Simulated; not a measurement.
# ZnO (P6_3mc): I_O, q = −1, part 2 of 2

Aim: the structure, spin and electronic states of I_O in ZnO (P6_3mc) with charge −1. The model is a cell of 72 host atoms with 1 O taken out and 1 I put in.

Plane-wave PAW DFT, r2SCAN; relaxation and single points of a defect supercell at fixed charge in a uniform background.

So far: Starting point; Relaxing the atoms, r2SCAN.

**3. Single point on the relaxed structure**

Level of this step: plane-wave PAW DFT, r2SCAN; single point of a charged defect supercell on the structure relaxed with r2SCAN; PAW set soft_1.

Defect states can disperse in a cell of this size, so the energy is taken again at a 2×2×2 shifted mesh, on the relaxed structure. This run also reports how far each state near the gap is spread, and the spin density at the nuclei.

The sampling is now a 2×2×2 shifted mesh.

qm1_M2.point/input.yaml reads:

```yaml
crystal:
  checkpoint: "../qm1_M2.relax.run"
  host: checkpoint
total_charge: -1
basis:
  ecutwfc: 500
  xc_grid: 2
hamiltonian:
  xc: r2scan
  pseudopotentials: { kind: paw, paw: { folder: soft_1 } }
kpoints:
  mp_grid: { grid: [2, 2, 2], shift: [0.5, 0.5, 0.5] }
magnetization:
  spin_polarized: true
  initial_magnetization: 2
  spin_locking: { lock_magnetization: hard }
scf:
  occupations: { method: fermi_dirac, width: 0.01 }
  max_iter: 60
output:
  forces: true
  eigenvalues: true
  charged_corrections:
    epsilon: [5.3, 5.3, 5.34]
    static_epsilon: [10.07, 10.07, 10.93]
    defect_position: [0.555556, 0.444444, 0.439946]
  eigenstates: { localisation: true }
  populations: true
  efg: {}
  band_densities: [{ bands: [v1, v1] }, { bands: [c1, c1] }]
  write_density: true
  write_potential: true
  volumetric_format: npy
  elf: true
checkpoint:
  read: "../qm1_M2.relax.run"
  write: "../qm1_M2.point.run"
  compress: false
  write_wavefunctions: false
  write_every: 100000
```

Started as:

```bash
dft run input.yaml --threads 8 --pin off --max-ram 15073MiB --backend cpu --events-out ev --progress --plain --runs-dir out
```

Numbers of over 12 decimals in the logs are rounded to 6 here.

What it wrote:

```text
[...]
crystal.checkpoint: the structure is that of <dir>, a `relax` run, at its step 12: its result, under r2scan at a charge of -1 e; 72 atoms read, 0 with a starting moment; crystal.structure_sha256 for this input is
I: output.efg is read without spin–orbit coupling, which moves field gradients at and beside such atoms by some per cent and up to a factor of two; PAW files take it under magnetization.noncollinear and magnetization.spin_orbit
[...]
Crystal: 72 atoms, lattice volume = 850.248 Å³
Basis set: ecut = 500 eV, 21561 PW (Γ), exchange–correlation on 144×144×160 points (8 copies of the dense FFT grid, shifted against one another)
Bands: 403, of which v1, the nominal top of the filled ones, is band 330 counted from 1 (329 counted from 0)
Symmetry: 1 space group operations
[...]
k-points: 4 of 8 (time reversal used)
[...]
Stability of the state it starts from, as read at its close in the collinear treatment: not read, because the mixer in use, unlike msr1, does not test its closes by its own steps (another_mixer); its run was given moments
Starting moments: Σ|m| = 2 μB on 72 of 72 sites; this step starts from the density that it was given
[...]
SCF iter  12: F=-147163.587048 eV  HF=-147163.587049 eV  |F-HF|=1.02e-8  |Δ(HF+E_count)|=   1.54e-8  Δρ=9.06e-7 (↑9.06e-7 ↓8.62e-7)  dr2=1.86e-8  dr2_τ=1.01e-10  dr2_m=2.90e-10  M=2.000 μB ∫|m|=2.070 μB  ethr=9.29e-12  ⟨swp⟩=7.5  Hψ=16903  notcnv=0
SCF 1 converged in 12 iterations: F = -147163.587048 eV  dr2 = 1.86e-8
[...]
this state was not tested for a lower state beside it, because the mixer in use, unlike msr1, does not test its closes by its own steps (another_mixer; see scf.mixing.algorithm and scf.lower_state_search)
SCF converged after 12 iterations
Magnetization: 2.0000 μB (331.0000 up, 329.0000 down)
Absolute magnetization: 2.1022 μB (∫|ρ↑−ρ↓|, with the PAW one-centre terms)
[...]
Per-site moments (μB) at R_I (Å): [(0.00322724, 0.808288), (0.00283788, 0.807896), (0.025777, 0.803261), [... 69 left out ...]
Free energy (F): -147163.587048 eV
[...]
Internal energy: -147163.587047 eV  (E = F + TS)
E sigma→0 (E₀):  -147163.587048 eV
Entropy (-TS):   -0.000002 eV (-0.000 meV/atom)
Fermi energy:    10.037586 (↑ 10.771302, ↓ 8.368756) eV
[...]
--- Forces (eV/Å), atoms counted from 1 ---
  atom   1  Zn    -0.04112695     0.00963317    -0.03443366
  atom   2  Zn     0.01376547    -0.00615824     0.03316524
  atom   3  O      0.06353602    -0.02707583     0.08945983
  [... 7 atoms left out ...]
  atom  11  O     -0.02161488     0.02994761     0.02999472
  [... 15 atoms left out ...]
  atom  27  O     -0.05898343     0.00090501     0.12941617
  [... 2 atoms left out ...]
  atom  30  Zn    -0.02313361     0.05175106    -0.04463244
  [... 2 atoms left out ...]
  atom  33  Zn    -0.04500251     0.00888042    -0.01032444
  [... 1 atom left out ...]
  atom  35  I      0.00555863    -0.00587444    -0.00122934
  [... 1 atom left out ...]
  atom  37  Zn    -0.04842357     0.06058655     0.02887858
  atom  38  Zn     0.00849510    -0.00713780    -0.00605257
  [... 20 atoms left out ...]
  atom  59  O     -0.01216387     0.04965832     0.04733819
  [... 2 atoms left out ...]
  atom  62  Zn    -0.04108829    -0.00272619     0.00365476
  [... 10 atoms left out ...]
  max |Σ_I F_I| component: 4.37e-3 eV/Å
--- PAW observables at the nuclei: V_zz in 10²¹ V/m², potentials from the cell's mean, atoms counted from 1 ---
  [... 4 lines on atoms farther from the defect left out ...]
  atom   3  O  V_zz =    -3.200928   η = 0.8868   by run symmetry: allowed
            electrostatic potential = -624.505726 V   contact ρ = 2155.889240 e/Å³   contact ρ_s (e/Å³): all electrons +0.801980, valence +0.812098
  [... 14 lines on atoms farther from the defect left out ...]
  atom  11  O  V_zz =    +2.967946   η = 0.9918   by run symmetry: allowed
[...]
atom  27  O  V_zz =    -3.237795   η = 0.9711   by run symmetry: allowed
[...]
atom  30  Zn V_zz =    +9.675269   η = 0.0346   by run symmetry: allowed
[...]
atom  33  Zn V_zz =    +9.694656   η = 0.0446   by run symmetry: allowed
[...]
atom  35  I  V_zz =    +2.931757   η = 0.2109   by run symmetry: allowed
[...]
atom  37  Zn V_zz =    +2.511718   η = 0.2660   by run symmetry: allowed
[...]
atom  38  Zn V_zz =   +10.373465   η = 0.0138   by run symmetry: allowed
[...]
atom  59  O  V_zz =    +3.131473   η = 0.9851   by run symmetry: allowed
[...]
atom  62  Zn V_zz =    +9.851932   η = 0.0237   by run symmetry: allowed
[...]
F Makov-Payne    = n/a  (the rows are of the electrons' constant alone; dft place-levels tells what screens the charge)
[...]
--- Band table (eV; the first three rows and the last of 8) ---
[...]
[... further k-points left out ...]
--- Löwdin populations: 72 sites ---
  site symbol       q [e]    m [muB]
     0     Zn     10.5347     0.0221
     1     Zn     10.5366     0.0236
     2      O      7.3233     0.0264
  [... 7 atoms left out ...]
    10      O      7.3243     0.0196
  [... 15 atoms left out ...]
    26      O      7.3214     0.0289
  [... 2 atoms left out ...]
    29     Zn     10.6327     0.0603
  [... 2 atoms left out ...]
    32     Zn     10.5755     0.0212
  [... 1 atom left out ...]
    34      I     17.4948     0.0238
  [... 1 atom left out ...]
    36     Zn     10.5557     0.0381
    37     Zn     10.5914     0.0229
  [... 20 atoms left out ...]
    58      O      7.3222     0.0267
  [... 2 atoms left out ...]
    61     Zn     10.6222     0.0517
  [... 10 atoms left out ...]
  spilling = 0.009286 (of n_electrons = 660.000000)
--- Band densities, each state counted as filled ---
  window                                       electrons  max residual (eV)  cut levels
  bands: [v1, v1]                    1.000000 + 1.000000             2.3e-4           0
  bands: [c1, c1]                    1.000000 + 1.000000             2.2e-4           0
```

Elapsed: 5.1 min, on 8 threads of Arm Neoverse V2, shared host; peak memory 10 GiB.

Reading the cycles: dr2 is the Hartree energy of the density residual (eV), the measure of convergence; HF is the Harris–Foulkes estimate of the energy, which meets the free energy F at convergence.

Under r2SCAN at a 2×2×2 shifted mesh the largest force component on this structure is 0.13 eV/Å, so it isn't at rest in these settings.

States next to the filling edge at the first k-point, on the run's own zero (eigenstates.tsv). The participation number counts the atoms that a state is spread over, of 72; bands count from 0.

| spin | band | energy (eV) | occupation | participation | largest share on | share |
| --- | --- | --- | --- | --- | --- | --- |
| down | 323 | 6.950 | 1.00 | 44.3 | I35 | 0.06 |
| down | 324 | 6.960 | 1.00 | 46.4 | O44 | 0.04 |
| down | 325 | 6.994 | 1.00 | 52.1 | O11 | 0.04 |
| down | 326 | 7.001 | 1.00 | 49.9 | I35 | 0.05 |
| down | 327 | 7.126 | 1.00 | 58.9 | O20 | 0.03 |
| down | 328 | 7.200 | 1.00 | 58.6 | O44 | 0.03 |
| down | 329 | 9.999 | 0.00 | 68.9 | O19 | 0.02 |
| down | 330 | 10.772 | 0.00 | 54.4 | Zn30 | 0.04 |
| down | 331 | 10.957 | 0.00 | 58.0 | Zn38 | 0.03 |
| down | 332 | 11.194 | 0.00 | 66.1 | Zn62 | 0.02 |
| down | 333 | 11.725 | 0.00 | 55.9 | O52 | 0.03 |
| up | 325 | 6.961 | 1.00 | 52.9 | O11 | 0.04 |
| up | 326 | 6.966 | 1.00 | 48.5 | I35 | 0.06 |
| up | 327 | 7.088 | 1.00 | 59.0 | O20 | 0.03 |
| up | 328 | 7.166 | 1.00 | 58.1 | O44 | 0.03 |
| up | 329 | 9.890 | 1.00 | 67.1 | Zn30 | 0.02 |
| up | 330 | 10.626 | 1.00 | 51.0 | Zn30 | 0.05 |
| up | 331 | 10.883 | 0.00 | 58.0 | Zn38 | 0.03 |
| up | 332 | 11.097 | 0.00 | 65.0 | Zn62 | 0.03 |
| up | 333 | 11.612 | 0.00 | 54.4 | O52 | 0.03 |
| up | 334 | 11.800 | 0.00 | 54.1 | Zn38 | 0.05 |
| up | 335 | 12.242 | 0.00 | 33.8 | Zn30 | 0.09 |

Under r2SCAN at the first k-point of a 2×2×2 shifted mesh, the highest filled state is spin up, spread over 51 of 72 atoms, and the lowest empty one, 0.63 eV below it, is spin down, spread over 69 of 72 atoms.

Löwdin populations of the atoms near the centre, and their excess over far atoms of the same element, which can also hold differences between inequivalent host sites (the log counts sites from 0):

| atom | distance from the centre (Å) | electrons | excess |
| --- | --- | --- | --- |
| I35 | 0.09 | 17.495 | - |
| Zn38 | 2.52 | 10.591 | 0.040 |
| Zn62 | 2.54 | 10.622 | 0.071 |
| Zn30 | 2.55 | 10.633 | 0.082 |
| Zn33 | 2.72 | 10.575 | 0.024 |
| Zn37 | 3.27 | 10.556 | 0.005 |
| O59 | 3.29 | 7.322 | -0.006 |
| O27 | 3.29 | 7.321 | -0.006 |

The atoms' spheres hold 0.91 of the 2 μB, none over 0.04 μB.

Isotropic hyperfine couplings from the contact spin densities (Fermi contact term with core polarisation, no dipolar part), the largest:

| atom | isotope | distance from the centre (Å) | contact spin density (e/Å³) | A (MHz) |
| --- | --- | --- | --- | --- |
| I35 | 127I | 0.09 | 2.20 | 147.0 |
| O19 | 17O | 5.59 | 1.63 | -73.0 |
| O48 | 17O | 5.58 | 1.26 | -56.4 |
| Zn30 | 67Zn | 2.55 | 2.69 | 55.9 |
| O24 | 17O | 5.59 | 1.20 | -53.7 |
| O16 | 17O | 5.58 | 1.18 | -52.8 |
| O32 | 17O | 3.34 | 1.17 | -52.7 |
| O64 | 17O | 3.34 | 1.09 | -49.0 |
| O27 | 17O | 3.29 | 1.08 | -48.3 |
| Zn62 | 67Zn | 2.54 | 2.29 | 47.6 |

Spin density in the ac plane at fractional y = 0.444, through the centre, with atoms of Zn and O and I within 0.45 Å of it.

Ten even steps from '0' (-0.005 e/Å³) to '9' (0.051 e/Å³), each cell a mean:
```
111114521111114731111114521
111126621111115941111116731
111112211111111211111112311
111110011111111111111111111
111110011111111111111111011
111110001111110011111110001
111111011001110011110110011
101111111001111111100111111
101111111111111111111112211
111111111111111111111111111
111111111111111110111111111
111111111111111111111111110
011026511011111111100014951
011026521001111111100014951
111012211001111111100011210
111111111111111111001111111
111111111111111111011111111
111110001111111111111110011
101110011111110011111110001
101111111101110011100111111
111111111101111111110111111
111111111111111111111111111
111111111111111111111111111
111111111111111111111111111
```
Columns run along a (9.7 Å), rows up along c (10.4 Å). Atoms in or near the plane, at fractional coordinates: Zn at (0.22, 0.25), O at (0.22, 0.44), Zn at (0.21, 0.75), O at (0.22, 0.94), Zn at (0.56, 0.18), I at (0.56, 0.43), Zn at (0.56, 0.75), O at (0.55, 0.95), Zn at (0.89, 0.25), O at (0.89, 0.44), Zn at (0.89, 0.75), O at (0.89, 0.94).

ELF in the ac plane at fractional y = 0.444, through the centre, with atoms of Zn and O and I within 0.45 Å of it. It is the smooth field of the valence electrons, not physical close to the nuclei.

Values, 13 rows by 16 columns, each cell a mean:
```
0.17 0.15 0.68 0.60 0.74 0.28 0.12 0.48 0.68 0.66 0.52 0.12 0.22 0.73 0.58 0.73
0.13 0.10 0.46 0.60 0.54 0.19 0.06 0.28 0.54 0.54 0.30 0.07 0.16 0.52 0.62 0.52
0.11 0.11 0.11 0.04 0.09 0.11 0.14 0.11 0.07 0.06 0.11 0.13 0.12 0.10 0.05 0.11
0.34 0.39 0.11 0.03 0.08 0.26 0.48 0.17 0.05 0.04 0.14 0.45 0.29 0.08 0.03 0.09
0.34 0.37 0.13 0.12 0.10 0.21 0.32 0.14 0.10 0.11 0.12 0.30 0.23 0.11 0.12 0.11
0.12 0.12 0.11 0.19 0.14 0.10 0.12 0.27 0.44 0.44 0.29 0.12 0.11 0.13 0.17 0.11
0.15 0.15 0.55 0.69 0.65 0.21 0.27 0.64 0.45 0.43 0.64 0.32 0.17 0.61 0.69 0.57
0.20 0.16 0.70 0.65 0.74 0.27 0.33 0.62 0.31 0.31 0.59 0.39 0.22 0.74 0.63 0.74
0.07 0.06 0.21 0.28 0.24 0.10 0.14 0.53 0.60 0.60 0.56 0.17 0.08 0.25 0.31 0.25
0.21 0.24 0.10 0.01 0.05 0.14 0.19 0.13 0.16 0.16 0.13 0.17 0.15 0.06 0.01 0.09
0.44 0.49 0.15 0.10 0.11 0.30 0.48 0.16 0.03 0.02 0.13 0.44 0.34 0.11 0.09 0.12
0.18 0.20 0.08 0.06 0.06 0.16 0.23 0.12 0.10 0.10 0.11 0.22 0.18 0.07 0.07 0.07
0.13 0.14 0.29 0.54 0.40 0.13 0.13 0.21 0.51 0.52 0.23 0.12 0.12 0.35 0.52 0.32
```
Columns run along a (9.7 Å), rows up along c (10.4 Å). Atoms in or near the plane, at fractional coordinates: Zn at (0.22, 0.25), O at (0.22, 0.44), Zn at (0.21, 0.75), O at (0.22, 0.94), Zn at (0.56, 0.18), I at (0.56, 0.43), Zn at (0.56, 0.75), O at (0.55, 0.95), Zn at (0.89, 0.25), O at (0.89, 0.44), Zn at (0.89, 0.75), O at (0.89, 0.94).

Electrostatic potential energy in the ac plane at fractional y = 0.444, through the centre, with atoms of Zn and O and I within 0.45 Å of it. With pseudopotentials it is smooth inside the atoms' cores, unlike the true potential.

Values in eV, 13 rows by 16 columns, each cell a mean:
```
  8   7  -2 -32 -14   8   6   6 -26 -27   6   6   7  -9 -33  -6
 11  11   7  -8   2  11  11  10   0  -1  10  11  11   4  -9   6
 10  10 -10 -37 -20   8  11   2 -30 -32   0  11   9 -16 -36 -13
  9   9 -14 -43 -26   7  11   0 -36 -39  -3  10   8 -23 -44 -19
 11  11   9   4   7  11  12  11   5   5  10  12  11   7   3   8
  9   9  11  11  10   9  10  10   7   7  10  10   9  10  11  11
  5   4   4 -14  -1   9   8  -3 -20 -20  -6   8   9   2 -12   3
 10  10   0 -27  -8  11   9 -12 -14 -11 -16   9  11  -6 -29  -4
 11  11   6  -8  -1  10  11   6  -9 -10   4  11  11   2  -8   5
 10  10 -15 -49 -36   4  11   8  -7  -9   7  11   6 -32 -49 -20
 11  11   1 -20 -10   9  11  -3 -44 -47  -7  10   9  -9 -23  -2
 11  11  11  11  11  11  11   6 -12 -14   5  11  11  11  10  11
  6   5  10   7  10   8   6   9   5   4   9   7   8  10   7  10
```
Columns run along a (9.7 Å; values clipped at the 3rd and 97th percentile), rows up along c (10.4 Å). Atoms in or near the plane, at fractional coordinates: Zn at (0.22, 0.25), O at (0.22, 0.44), Zn at (0.21, 0.75), O at (0.22, 0.94), Zn at (0.56, 0.18), I at (0.56, 0.43), Zn at (0.56, 0.75), O at (0.55, 0.95), Zn at (0.89, 0.25), O at (0.89, 0.44), Zn at (0.89, 0.75), O at (0.89, 0.94).

**4. Results**

| Quantity | Value |
| --- | --- |
| charge | −1 |
| total moment | 2.00 μB, locked in the input |
| energy over the lowest state of this charge, uncorrected | 1.04 eV |
| energy gained in the first finished relaxation of this state as set up | 11.12 eV, from the randomly displaced start |
| largest displacement from the ideal sites | 0.74 Å |
| neighbours of I35 | Zn 2.56, Zn 2.57, Zn 2.58, Zn 2.63, O 3.28, O 3.28, O 3.29, O 3.29, O 3.29, O 3.29, O 3.30, O 3.31, O 3.31 Å |
| move of I35 off its site | 0.09 Å |
| highest filled state at the first k-point | spin up, spread over 51 of 72 atoms |
| lowest empty state at the first k-point | 0.63 eV below it, spin down, spread over 69 of 72 atoms |

What this shows: At charge −1 the cell relaxes by 11.12 eV from its start (a figure that depends in part on that start) in its first finished relaxation; after the last one (r2SCAN) atoms stand up to 0.74 Å from the ideal sites; at the first k-point the highest filled state is spread over 51 of 72 atoms and the lowest empty one lies 0.63 eV below it. Another run of this charge, with another spin or start, lies 1.04 eV lower under r2SCAN at a 2×2×2 shifted mesh, so this is not the ground state. The energy fell by 11.115 eV from the randomly displaced start; against the sites as typed, Zn33 ends farthest off, by 0.74 Å, once the mean shift is taken out. Under r2SCAN the spin or a carrier reads as spread out; as far as it is, those hyperfine couplings shrink as the cell grows and aren't those of a centre alone. Keep in mind: r2SCAN makes the gap too small and tends to spread out bound carriers; spin–orbit coupling, which can matter with heavy atoms, is left out; force components of up to 0.13 eV/Å remain in a run at the final settings.

[Logs are printed without paths, hosts, clocks, repeated set-up lines and the standing remarks that a program may print on its own settings, such as how far it seeks lower states.]

[Hosts, paths, dates, database ids (printed as entryN), source tags and the programs' standing remarks are cut or masked in the printed files.]

[A defect's name tells the site on which it was built; relaxed atoms can leave that site.]

[For some hosts the program warned that the k-mesh of the response run may be too coarse for force constants and the static dielectric constant; such warnings are not shown here.]
